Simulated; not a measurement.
**LiLaO2 (P2_1/c): H_i (bond centre, by O), q = −1**

How does the lattice of LiLaO2 (P2_1/c) respond to H_i (bond centre, by O) at charge −1, and which states lie at the filling edge? The model is a cell of 64 host atoms with 1 H put in.

Main program and level: unnamed code; plane-wave PAW DFT, PBEsol; relaxation and single points of a defect supercell at fixed charge in a uniform background.

### Step 1. Set-up

The cell holds 65 atoms: 16 Li, 16 La, 32 O and 1 H. Its edges and angles: a = 10.981 Å, b = 9.563 Å, c = 10.981 Å, α = 111.2°, β = 111.8°, γ = 111.1°. It derives from LiLaO2 (space group P2_1/c). Nearest the centre at fractional (0.382, 0.327, 0.442): H65 at 0.00 Å, Li1 at 0.95 Å, O57 at 0.96 Å, O61 at 2.49 Å, La17 at 2.55 Å, O33 at 2.57 Å, La25 at 2.74 Å, Li12 at 2.78 Å. The cell carries charge −1.

Known beforehand: the electronic dielectric constant, (4.50, 4.58, 4.51), and the static one, principal values (19.87, 20.07, 24.42), from a response run on this crystal (DFPT, PBEsol) at that run's own cell.

The cell's shortest repeat is 9.6 Å.

Spin is on, and the cell's moment is fixed at 2 μB.

### Step 2. Geometry, PBEsol

Each atom starts 0.05 Å or so off its site in a random direction. Forces are taken at one point at (¼, ¼, ¼). The cell holds 1 electron more than the neutral one, with a uniform background that keeps it neutral on the whole. The moment is locked at 2 μB to get this spin state; other moments, where tried, are runs of their own.

qm1_M2.relax/input.yaml

```yaml
crystal:
  lattice:
    - [-7.10172383, 6.15869257, 5.67639954]
    - [4.55785073, -6.15869257, 5.72242795]
    - [7.10172383, 6.15869257, -5.67639954]
  atoms:
    - { symbol: Li, position: [0.33570452, 0.3238903, 0.34722589] }
    - { symbol: Li, position: [0.33570452, 0.8238903, 0.84722589] }
    - { symbol: Li, position: [0.83570452, 0.3238903, 0.84722589] }
    - { symbol: Li, position: [0.83570452, 0.8238903, 0.34722589] }
    - { symbol: Li, position: [0.02333559, 0.4261097, 0.26181421] }
    - { symbol: Li, position: [0.02333559, 0.9261097, 0.76181421] }
    - { symbol: Li, position: [0.52333559, 0.4261097, 0.76181421] }
    - { symbol: Li, position: [0.52333559, 0.9261097, 0.26181421] }
    - { symbol: Li, position: [0.16429548, 0.1761097, 0.65277411] }
    - { symbol: Li, position: [0.16429548, 0.6761097, 0.15277411] }
    - { symbol: Li, position: [0.66429548, 0.1761097, 0.15277411] }
    - { symbol: Li, position: [0.66429548, 0.6761097, 0.65277411] }
    - { symbol: Li, position: [0.47666441, 0.0738903, 0.73818579] }
    - { symbol: Li, position: [0.47666441, 0.5738903, 0.23818579] }
    - { symbol: Li, position: [0.97666441, 0.0738903, 0.23818579] }
    - { symbol: Li, position: [0.97666441, 0.5738903, 0.73818579] }
    - { symbol: La, position: [0.31346854, 0.49787746, 0.61403179] }
    - { symbol: La, position: [0.31346854, 0.99787746, 0.11403179] }
    - { symbol: La, position: [0.81346854, 0.49787746, 0.11403179] }
    - { symbol: La, position: [0.81346854, 0.99787746, 0.61403179] }
    - { symbol: La, position: [0.11615433, 0.25212254, 0.06559107] }
    - { symbol: La, position: [0.11615433, 0.75212254, 0.56559107] }
    - { symbol: La, position: [0.61615433, 0.25212254, 0.56559107] }
    - { symbol: La, position: [0.61615433, 0.75212254, 0.06559107] }
    - { symbol: La, position: [0.18653146, 0.00212254, 0.38596821] }
    - { symbol: La, position: [0.18653146, 0.50212254, 0.88596821] }
    - { symbol: La, position: [0.68653146, 0.00212254, 0.88596821] }
    - { symbol: La, position: [0.68653146, 0.50212254, 0.38596821] }
    - { symbol: La, position: [0.38384567, 0.24787746, 0.93440893] }
    - { symbol: La, position: [0.38384567, 0.74787746, 0.43440893] }
    - { symbol: La, position: [0.88384567, 0.24787746, 0.43440893] }
    - { symbol: La, position: [0.88384567, 0.74787746, 0.93440893] }
    - { symbol: O, position: [0.12729314, 0.05250471, 0.16469353] }
    - { symbol: O, position: [0.12729314, 0.55250471, 0.66469353] }
    - { symbol: O, position: [0.62729314, 0.05250471, 0.66469353] }
    - { symbol: O, position: [0.62729314, 0.55250471, 0.16469353] }
    - { symbol: O, position: [0.11218881, 0.19749529, 0.82478842] }
    - { symbol: O, position: [0.11218881, 0.69749529, 0.32478842] }
    - { symbol: O, position: [0.61218881, 0.19749529, 0.32478842] }
    - { symbol: O, position: [0.61218881, 0.69749529, 0.82478842] }
    - { symbol: O, position: [0.37270686, 0.44749529, 0.83530647] }
    - { symbol: O, position: [0.37270686, 0.94749529, 0.33530647] }
    - { symbol: O, position: [0.87270686, 0.44749529, 0.33530647] }
    - { symbol: O, position: [0.87270686, 0.94749529, 0.83530647] }
    - { symbol: O, position: [0.38781119, 0.30250471, 0.17521158] }
    - { symbol: O, position: [0.38781119, 0.80250471, 0.67521158] }
    - { symbol: O, position: [0.88781119, 0.30250471, 0.67521158] }
    - { symbol: O, position: [0.88781119, 0.80250471, 0.17521158] }
    - { symbol: O, position: [0.08328271, 0.18499896, 0.47130777] }
    - { symbol: O, position: [0.08328271, 0.68499896, 0.97130777] }
    - { symbol: O, position: [0.58328271, 0.18499896, 0.97130777] }
    - { symbol: O, position: [0.58328271, 0.68499896, 0.47130777] }
    - { symbol: O, position: [0.28630881, 0.06500104, 0.64828375] }
    - { symbol: O, position: [0.28630881, 0.56500104, 0.14828375] }
    - { symbol: O, position: [0.78630881, 0.06500104, 0.14828375] }
    - { symbol: O, position: [0.78630881, 0.56500104, 0.64828375] }
    - { symbol: O, position: [0.41671729, 0.31500104, 0.52869223] }
    - { symbol: O, position: [0.41671729, 0.81500104, 0.02869223] }
    - { symbol: O, position: [0.91671729, 0.31500104, 0.02869223] }
    - { symbol: O, position: [0.91671729, 0.81500104, 0.52869223] }
    - { symbol: O, position: [0.21369119, 0.43499896, 0.35171625] }
    - { symbol: O, position: [0.21369119, 0.93499896, 0.85171625] }
    - { symbol: O, position: [0.71369119, 0.43499896, 0.85171625] }
    - { symbol: O, position: [0.71369119, 0.93499896, 0.35171625] }
  supercell: [1, 1, 1]
  defects:
    - { interstitial: { symbol: H, position: [0.382164, 0.327148, 0.441644] } }
total_charge: -1
basis:
  ecutwfc: 420
  xc_grid: 2
hamiltonian:
  xc: pbesol
kpoints:
  mp_grid: { grid: [1, 1, 1], shift: [0.25, 0.25, 0.25] }
magnetization:
  spin_polarized: true
  initial_magnetization: 2
  spin_locking: { lock_magnetization: hard }
scf:
  occupations: { method: fixed }
  max_iter: 60
output:
  forces: true
  charged_corrections:
    epsilon: [4.5, 4.58, 4.51]
    static_epsilon: [[20.94, 0.0, 1.74], [0.0, 19.87, 0.0], [1.74, 0.0, 23.55]]
relax:
  f_tol: 0.02
  max_steps: 80
  random_displacement: { amplitude: 0.05, seed: 4967 }
checkpoint:
  write: "../qm1_M2.relax.run"
  compress: false
  write_wavefunctions: true
  write_every: 100000
```

The run is started by

```console
$ dft run input.yaml --threads 4 --pin off --max-ram 7536MiB --backend cpu --events-out ev --progress --plain --runs-dir out
```

Numbers of over 12 decimals in the logs are rounded to 6 here.

Log:

```text
[... repeated set-up lines and file paths are left out, and long positions are rounded to six places ...]
Engine: dft, aarch64-unknown-linux-gnu
Pseudopotentials: kind: paw
Pseudopotential: Li, paw, valence charge 3, recommended cutoff 420 eV (normal), Li.paw
Pseudopotential: La, paw, valence charge 11, recommended cutoff 420 eV (normal), La.paw
Pseudopotential: O, paw, valence charge 6, recommended cutoff 420 eV (normal), O.paw
Pseudopotential: H, paw, valence charge 1, recommended cutoff 420 eV (normal), H.paw
Functional definition: PBEsol
  exchange = pbesol_x
  correlation = pbesol_c
Crystal: 65 atoms, lattice volume = 819.245 Å³
Basis set: ecut = 420 eV, 16015 PW (Γ), exchange–correlation on 150×128×150 points (8 copies of the dense FFT grid, shifted against one another)
Bands: 275, of which v1, the nominal top of the filled ones, is band 209 counted from 1 (208 counted from 0)
Symmetry: 1 space group operations
k-points: 1
Non-local potential: Li, projectors of the file, l = 0: 3, l = 1: 2, l = 2: 1
Non-local potential: La, projectors of the file, l = 0: 3, l = 1: 2, l = 2: 2, l = 3: 3
Non-local potential: O, projectors of the file, l = 0: 2, l = 1: 2, l = 2: 1
Non-local potential: H, projectors of the file, l = 0: 2, l = 1: 1
PAW form: soft (Blöchl's): semilocal exchange-correlation on the pseudo side does not see the compensation charge
PAW frozen core: La, regenerated for the run's functional, and the local potential with it (the file was generated under x = pbe(κ = 0.804, μ = 0.219515), c = pbe(β = 0.066725))
PAW frozen core: O, regenerated for the run's functional, and the local potential with it (the file was generated under x = pbe(κ = 0.804, μ = 0.219515), c = pbe(β = 0.066725))
PAW one-centre angular grid: Li, 110 points (default); XC on 64 Gauss nodes
PAW one-centre angular grid: La, 590 points (default); XC on 64 Gauss nodes
PAW one-centre angular grid: O, 110 points (default); XC on 64 Gauss nodes
PAW one-centre angular grid: H, 110 points (default); XC on 64 Gauss nodes
Initial density: superposition of atomic densities (chi_scale 0.1, normalization cell, long waves kept (reshape's long-wave potential 0.04 eV rms))
Starting moments: Σ|m| = 2 μB on 65 of 65 sites
Initial wavefunctions: pseudopotential atomic-orbital guess
Functional: x = pbesol(κ = 0.804, μ = 0.123457), c = pbesol(β = 0.046)
SCF iter   1: F=—  HF=-119880.802503 eV  |F-HF|=—  |Δ(HF+E_count)|=         —  Δρ=3.86e-2 (↑3.86e-2 ↓3.48e-2)  dr2=4.50e1  dr2_m=1.70e-1  M=2.000 μB ∫|m|=2.014 μB  β_m=0.30  ethr=3.10e-3  ⟨swp⟩=5.0  Hψ=1746  notcnv=0  defer=82
preconditioner: auto → Resta (q_TF=auto, 2.439 Å⁻¹)  ε∞=5.9  [insulator: Δε(μ)=0.016 eV  Ē_g=11.051 eV  n_scr=202 (ndim 8)  ℏωp=24.4 eV  f_vac=0.000  ε∞_Penn≈5.9]
spin=Collinear: Resta preconditioning applied to the charge; magnetization (m = ρ↑ − ρ↓) channel mixes plain (no charge-response kernel on spin).
SCF iter   2: F=—  HF=-119873.694301 eV  |F-HF|=—  |Δ(HF+E_count)|=    7.11e0  Δρ=1.52e-2 (↑1.48e-2 ↓1.52e-2)  dr2=9.02e0  dr2_m=3.79e-2  M=2.000 μB ∫|m|=2.007 μB  β_m=0.37  ethr=3.10e-3  ⟨swp⟩=5.5  Hψ=873  notcnv=0  defer=117
SCF iter   3: F=—  HF=-119873.063445 eV  |F-HF|=—  |Δ(HF+E_count)|=   6.31e-1  Δρ=9.31e-3 (↑8.70e-3 ↓9.31e-3)  dr2=3.54e0  dr2_m=1.63e-2  M=2.000 μB ∫|m|=2.011 μB  β_m=0.65  ethr=2.16e-3  ⟨swp⟩=3.5  Hψ=799  notcnv=0  defer=126
SCF iter   4: F=—  HF=-119872.859069 eV  |F-HF|=—  |Δ(HF+E_count)|=   2.04e-1  Δρ=2.81e-3 (↑2.81e-3 ↓2.10e-3)  dr2=2.67e-1  dr2_m=7.17e-3  M=2.000 μB ∫|m|=2.070 μB  β_m=0.68  ethr=8.46e-4  ⟨swp⟩=5.5  Hψ=845  notcnv=0  defer=127
SCF iter   5: F=—  HF=-119872.861954 eV  |F-HF|=—  |Δ(HF+E_count)|=   2.88e-3  Δρ=1.30e-3 (↑1.30e-3 ↓1.08e-3)  dr2=5.63e-2  dr2_m=9.89e-4  M=2.000 μB ∫|m|=2.083 μB  β_m=0.78  ethr=6.40e-5  ⟨swp⟩=4.5  Hψ=939  notcnv=0  defer=128
SCF iter   6: F=—  HF=-119872.870827 eV  |F-HF|=—  |Δ(HF+E_count)|=   8.87e-3  Δρ=8.43e-4 (↑8.43e-4 ↓8.21e-4)  dr2=2.16e-2  dr2_m=7.79e-5  M=2.000 μB ∫|m|=2.091 μB  β_m=0.70  ethr=1.35e-5  ⟨swp⟩=5.0  Hψ=809  notcnv=0  defer=128
SCF iter   7: F=—  HF=-119872.868342 eV  |F-HF|=—  |Δ(HF+E_count)|=   2.49e-3  Δρ=2.71e-4 (↑2.71e-4 ↓2.36e-4)  dr2=2.28e-3  dr2_m=6.84e-5  M=2.000 μB ∫|m|=2.093 μB  β_m=0.77  ethr=5.18e-6  ⟨swp⟩=3.5  Hψ=748  notcnv=0  defer=128
SCF iter   8: F=—  HF=-119872.868722 eV  |F-HF|=—  |Δ(HF+E_count)|=   3.80e-4  Δρ=1.24e-4 (↑1.24e-4 ↓1.23e-4)  dr2=4.91e-4  dr2_m=5.70e-6  M=2.000 μB ∫|m|=2.094 μB  β_m=0.75  ethr=5.45e-7  ⟨swp⟩=3.0  Hψ=1121  notcnv=0  defer=128
SCF iter   9: F=—  HF=-119872.868733 eV  |F-HF|=—  |Δ(HF+E_count)|=   1.14e-5  Δρ=6.62e-5 (↑6.62e-5 ↓4.69e-5)  dr2=1.55e-4  dr2_m=4.52e-6  M=2.000 μB ∫|m|=2.094 μB  β_m=0.75  ethr=1.17e-7  ⟨swp⟩=3.0  Hψ=886  notcnv=0  defer=128
SCF iter  10: F=—  HF=-119872.868735 eV  |F-HF|=—  |Δ(HF+E_count)|=   1.47e-6  Δρ=2.48e-5 (↑2.48e-5 ↓2.32e-5)  dr2=1.85e-5  dr2_m=4.43e-7  M=2.000 μB ∫|m|=2.094 μB  β_m=0.73  ethr=3.70e-8  ⟨swp⟩=2.5  Hψ=788  notcnv=0  defer=128
SCF iter  11: F=—  HF=-119872.868734 eV  |F-HF|=—  |Δ(HF+E_count)|=   2.07e-7  Δρ=1.38e-5 (↑1.38e-5 ↓1.21e-5)  dr2=6.15e-6  dr2_m=1.47e-7  M=2.000 μB ∫|m|=2.094 μB  β_m=0.73  ethr=2.39e-9  ⟨swp⟩=5.0  Hψ=1730  notcnv=0
SCF iter  12: F=-119872.868734 eV  HF=-119872.868734 eV  |F-HF|=1.10e-7  |Δ(HF+E_count)|=   3.14e-8  Δρ=4.40e-6 (↑4.40e-6 ↓3.58e-6)  dr2=7.13e-7  dr2_m=1.78e-8  M=2.000 μB ∫|m|=2.094 μB  ethr=1.47e-9  ⟨swp⟩=3.5  Hψ=1332  notcnv=0
SCF 1 converged in 12 iterations: F = -119872.868734 eV  dr2 = 7.13e-7
  greatest PAW one-centre occupation: 1.000 electrons in one spin orbital (limit 2), on the Li atom at site 9 (counted from 0), in its partial waves of l = 0
relax step   1: F+E_penalty+E_count = -119872.86873428 eV  Δ(F+E_penalty+E_count) = +0.000e0 eV  max|allowed force component| = 1.092e1 eV/Å  Δτ_max = 0.0000 Å  (12 SCF iters, dr2 threshold 1.00e-5 eV, accepted)
[... the SCF cycles and remarks between the steps are left out from here to the last step ...]
relax step   2: F+E_penalty+E_count = -119875.03682725 eV  Δ(F+E_penalty+E_count) = -2.168e0 eV  max|allowed force component| = 6.634e0 eV/Å  Δτ_max = 0.1993 Å  (7 SCF iters, dr2 threshold 1.00e-4 eV, accepted)
relax step   3: F+E_penalty+E_count = -119876.05189017 eV  Δ(F+E_penalty+E_count) = -1.015e0 eV  max|allowed force component| = 4.465e0 eV/Å  Δτ_max = 0.2000 Å  (7 SCF iters, dr2 threshold 1.00e-4 eV, accepted)
relax step   4: F+E_penalty+E_count = -119877.08622968 eV  Δ(F+E_penalty+E_count) = -1.034e0 eV  max|allowed force component| = 2.092e0 eV/Å  Δτ_max = 0.1966 Å  (7 SCF iters, dr2 threshold 1.00e-4 eV, accepted)
[...]
relax step  17: F+E_penalty+E_count = -119877.90451100 eV  Δ(F+E_penalty+E_count) = -6.685e-3 eV  max|allowed force component| = 6.014e-2 eV/Å  Δτ_max = 0.0477 Å  (5 SCF iters, dr2 threshold 2.32e-5 eV, accepted)
relax step  18: F+E_penalty+E_count = -119877.90783460 eV  Δ(F+E_penalty+E_count) = -3.324e-3 eV  max|allowed force component| = 4.081e-2 eV/Å  Δτ_max = 0.0378 Å  (9 SCF iters, accepted)
relax step  19: F+E_penalty+E_count = -119877.90872343 eV  Δ(F+E_penalty+E_count) = -8.888e-4 eV  max|allowed force component| = 2.905e-2 eV/Å  Δτ_max = 0.0313 Å  (8 SCF iters, accepted)
relax step  20: F+E_penalty+E_count = -119877.90917003 eV  Δ(F+E_penalty+E_count) = -4.466e-4 eV  max|allowed force component| = 2.393e-2 eV/Å  Δτ_max = 0.0082 Å  (6 SCF iters, accepted)
SCF iter   1: F=—  HF=-119877.909343 eV  |F-HF|=—  |Δ(HF+E_count)|=         —  Δρ=2.39e-4 (↑1.96e-4 ↓2.39e-4)  dr2=7.63e-4  dr2_m=3.79e-5  M=2.000 μB ∫|m|=2.069 μB  β_m=0.30  ethr=2.10e-6  ⟨swp⟩=5.0  Hψ=1238  notcnv=0  defer=128
SCF iter   2: F=—  HF=-119877.909339 eV  |F-HF|=—  |Δ(HF+E_count)|=   4.14e-6  Δρ=1.70e-4 (↑1.40e-4 ↓1.70e-4)  dr2=3.91e-4  dr2_m=2.05e-5  M=2.000 μB ∫|m|=2.069 μB  β_m=0.65  ethr=1.82e-7  ⟨swp⟩=2.0  Hψ=824  notcnv=0  defer=127
SCF iter   3: F=—  HF=-119877.909365 eV  |F-HF|=—  |Δ(HF+E_count)|=   2.58e-5  Δρ=4.29e-5 (↑4.29e-5 ↓4.10e-5)  dr2=5.70e-5  dr2_m=2.72e-7  M=2.000 μB ∫|m|=2.069 μB  β_m=0.58  ethr=9.36e-8  ⟨swp⟩=2.5  Hψ=817  notcnv=0  defer=118
SCF iter   4: F=—  HF=-119877.909418 eV  |F-HF|=—  |Δ(HF+E_count)|=   5.26e-5  Δρ=1.28e-5 (↑1.07e-5 ↓1.28e-5)  dr2=4.24e-6  dr2_m=5.04e-8  M=2.000 μB ∫|m|=2.069 μB  β_m=0.77  ethr=1.36e-8  ⟨swp⟩=2.0  Hψ=786  notcnv=0  defer=118
SCF iter   5: F=—  HF=-119877.909418 eV  |F-HF|=—  |Δ(HF+E_count)|=   4.24e-7  Δρ=4.84e-6 (↑4.42e-6 ↓4.84e-6)  dr2=6.55e-7  dr2_m=5.58e-9  M=2.000 μB ∫|m|=2.069 μB  β_m=0.75  ethr=1.01e-9  ⟨swp⟩=2.5  Hψ=846  notcnv=0  defer=118
SCF iter   6: F=—  HF=-119877.909418 eV  |F-HF|=—  |Δ(HF+E_count)|=   1.61e-8  Δρ=2.28e-6 (↑2.28e-6 ↓2.17e-6)  dr2=1.36e-7  dr2_m=2.86e-9  M=2.000 μB ∫|m|=2.069 μB  β_m=0.69  ethr=1.57e-10  ⟨swp⟩=3.0  Hψ=884  notcnv=0  defer=118
iter 7 did not close the SCF: its close was put off for a magnetic moment that had not settled (scf_convergence_deferred on its scf_iter line)
SCF iter   7: F=-119877.909418 eV  HF=-119877.909418 eV  |F-HF|=2.27e-9  |Δ(HF+E_count)|=   2.72e-9  Δρ=6.21e-7 (↑6.21e-7 ↓5.29e-7)  dr2=1.03e-8  dr2_m=6.13e-10  M=2.000 μB ∫|m|=2.069 μB  β_m=0.84  ethr=2.39e-11  ⟨swp⟩=4.5  Hψ=1723  notcnv=0
SCF iter   8: F=-119877.909418 eV  HF=-119877.909418 eV  |F-HF|=4.82e-9  |Δ(HF+E_count)|=   6.27e-9  Δρ=4.87e-7 (↑4.87e-7 ↓4.59e-7)  dr2=6.35e-9  dr2_m=2.07e-11  M=2.000 μB ∫|m|=2.069 μB  ethr=2.45e-12  ⟨swp⟩=1.0  Hψ=1377  notcnv=0
SCF 21 converged in 8 iterations: F = -119877.909418 eV  dr2 = 6.35e-9
relax step  21: F+E_penalty+E_count = -119877.90941797 eV  Δ(F+E_penalty+E_count) = -2.479e-4 eV  max|allowed force component| = 1.796e-2 eV/Å  Δτ_max = 0.0196 Å  (8 SCF iters, accepted)
NSCF: frozen V_eff on 1 k-points
the band table was solved once a step of the walk had ended and its energy, with any forces and stress, was formed, with the checks that follow a solve (2799 applications of the Hamiltonian). They found nothing against the state; [...]
SCF converged after 8 iterations
Stability checked in part: among states of this total moment the steps that led to this state did not find it unstable. No probe was made; neither looks for a lower state of another moment (fixed_total_moment; see scf.lower_state_search)
Magnetization: 2.0000 μB (210.0000 up, 208.0000 down)
Absolute magnetization: 2.0763 μB (∫|ρ↑−ρ↓|, with the PAW one-centre terms)
Spin contamination: 0.0036 ħ² per cell (⟨S²⟩ above its minimum at these occupations)
Per-site moments (μB) at R_I (Å): [(0.022637, 0.788807), (0.000719876, 0.786460), (0.00024284, 0.779287), [... 62 left out ...]
Free energy (F): -119877.909418 eV
Harris-Foulkes:  -119877.909418 eV  (|F-HF|=4.82e-9)
Internal energy: -119877.909418 eV  (E = F + TS)
E sigma→0 (E₀):  -119877.909418 eV
Fermi energy:    12.251346 (↑ 12.251346, ↓ 8.568295) eV
--- Per-component energies (eV) ---
  E_band       = -1250.889501
  E_kinetic    = 9111.965033
  E_local      = -16123.123681  (includes V_loc(G=0)·N_el)
  E_nonlocal   = 2592.249451
  E_hartree    = 5603.374764
  E_xc         = -4780.634456
  E_vxc        = -5654.698089  (∫ρ·V_xc dr)
  E_paw        = -90460.338869  (= ΣΔE_a)
  E_vpaw       = -2384.107483  (= ΣTr[D̂ρ^β])
  E_aug_tail   = 0.076433  (compensation charges beyond the density's cutoff)
  E_ewald      = -25825.319457
  E_core_change = 3.841364  (= ΣΔE_core)
  E_smearing   = -0.000000  (= −TS)
  E_closure    = -0.000000  (closes the sum)
  E_deformation_potential = -20.660181  (in the stress; not in F)
  Σ components = -119877.909418   (vs F -119877.909418, Δ=0.00e0)
--- Forces (eV/Å), atoms counted from 1 ---
  atom   1  Li    -0.00232879     0.00487574    -0.00634796
  atom   2  Li     0.00004057    -0.00211347    -0.00142665
  [... 4 atoms left out ...]
  atom   7  Li    -0.00336957    -0.00277228     0.00585238
  [... 4 atoms left out ...]
  atom  12  Li    -0.00068644    -0.00038534     0.00066586
  [... 4 atoms left out ...]
  atom  17  La    -0.00736752     0.00149250    -0.00119018
  [... 7 atoms left out ...]
  atom  25  La     0.00794320     0.01226699     0.00316703
  [... 7 atoms left out ...]
  atom  33  O      0.00270098    -0.00214510    -0.00341369
  [... 11 atoms left out ...]
  atom  45  O     -0.00799203    -0.00531962    -0.00151553
  [... 11 atoms left out ...]
  atom  57  O      0.00494722     0.00349693    -0.01795994
  [... 3 atoms left out ...]
  atom  61  O      0.00037280    -0.00339844     0.00368614
  [... 3 atoms left out ...]
  atom  65  H     -0.00833311    -0.00757441     0.00473583
  max |Σ_I F_I| component: 7.83e-6 eV/Å
--- Charged-cell corrections in eV (Makov–Payne, q = -1.000 e, ε = [[20.940, 0.000, 1.740], [0.000, 19.870, 0.000], [1.740, 0.000, 23.550]]) ---
  F (periodic)     = -119877.909418  (uncorrected; the corrections below are reported, never added to it)
  E_corr1          = +0.103348  (monopole, q²α_M/2ε̄L, of the cell on which ε is isotropic)
  F Makov-Payne    = -119877.806070  (F + E_corr1; no measured alignment; for a localised charge, not one spread in a band: unchecked)
  no potential alignment in this run, which stands beside a crystal: run the host's input off dft write-host-input, and read the two finished runs by dft place-levels (neither reads a slab, a wire or a sheet, whose cell leaves a vacuum)
--- Band table (eV) ---
  k-point 0 ↑: bands = ["-34.0332", "-33.9959", "-33.9863", "-33.9817", [... 267 left out ...] "14.1222", "14.1331", "14.1425", "14.1512"]
  k-point 0 ↓: bands = ["-34.0324", "-33.9946", "-33.9823", "-33.9796", [... 267 left out ...] "14.1452", "14.1516", "14.1648", "14.1683"]
--- Relaxed structure (21 steps of the walk, 21 accepted, 0 SCFs on fresh bases) ---
  F+E_penalty+E_count = -119877.90941797 eV   max|allowed force component| = 1.796e-2 eV/Å
  atoms:
    - { symbol: Li, position: [0.394010, 0.428202, 0.354359] }
    - { symbol: Li, position: [0.328890, 0.824000, 0.846569] }
    [... 4 atoms left out ...]
    - { symbol: Li, position: [0.526792, 0.430199, 0.774253] }
    [... 4 atoms left out ...]
    - { symbol: Li, position: [0.673641, 0.684090, 0.654615] }
    [... 4 atoms left out ...]
    - { symbol: La, position: [0.309797, 0.501366, 0.613810] }
    [... 7 atoms left out ...]
    - { symbol: La, position: [0.170638, -0.015577, 0.374815] }
    [... 7 atoms left out ...]
    - { symbol: O, position: [0.114587, 0.039369, 0.153706] }
    [... 11 atoms left out ...]
    - { symbol: O, position: [0.380984, 0.304949, 0.163835] }
    [... 11 atoms left out ...]
    - { symbol: O, position: [0.409726, 0.302971, 0.553717] }
    [... 3 atoms left out ...]
    - { symbol: O, position: [0.222725, 0.440905, 0.353553] }
    [... 3 atoms left out ...]
    - { symbol: H, position: [0.432877, 0.321278, 0.475816] }
```

Run time: 9 min. Hardware: 4 threads of Arm Neoverse V1, shared host; peak memory 2.7 GiB.

(Part 1 of 2 ends here.)

[Logs are printed without paths, hosts, clocks, repeated set-up lines and the standing remarks that a program may print on its own settings, such as how far it seeks lower states.]

[Hosts, paths, dates, database ids (printed as entryN), source tags and the programs' standing remarks are cut or masked in the printed files.]

[A defect's name tells the site on which it was built; relaxed atoms can leave that site.]

[For some hosts the program warned that the k-mesh of the response run may be too coarse for force constants and the static dielectric constant; such warnings are not shown here.]
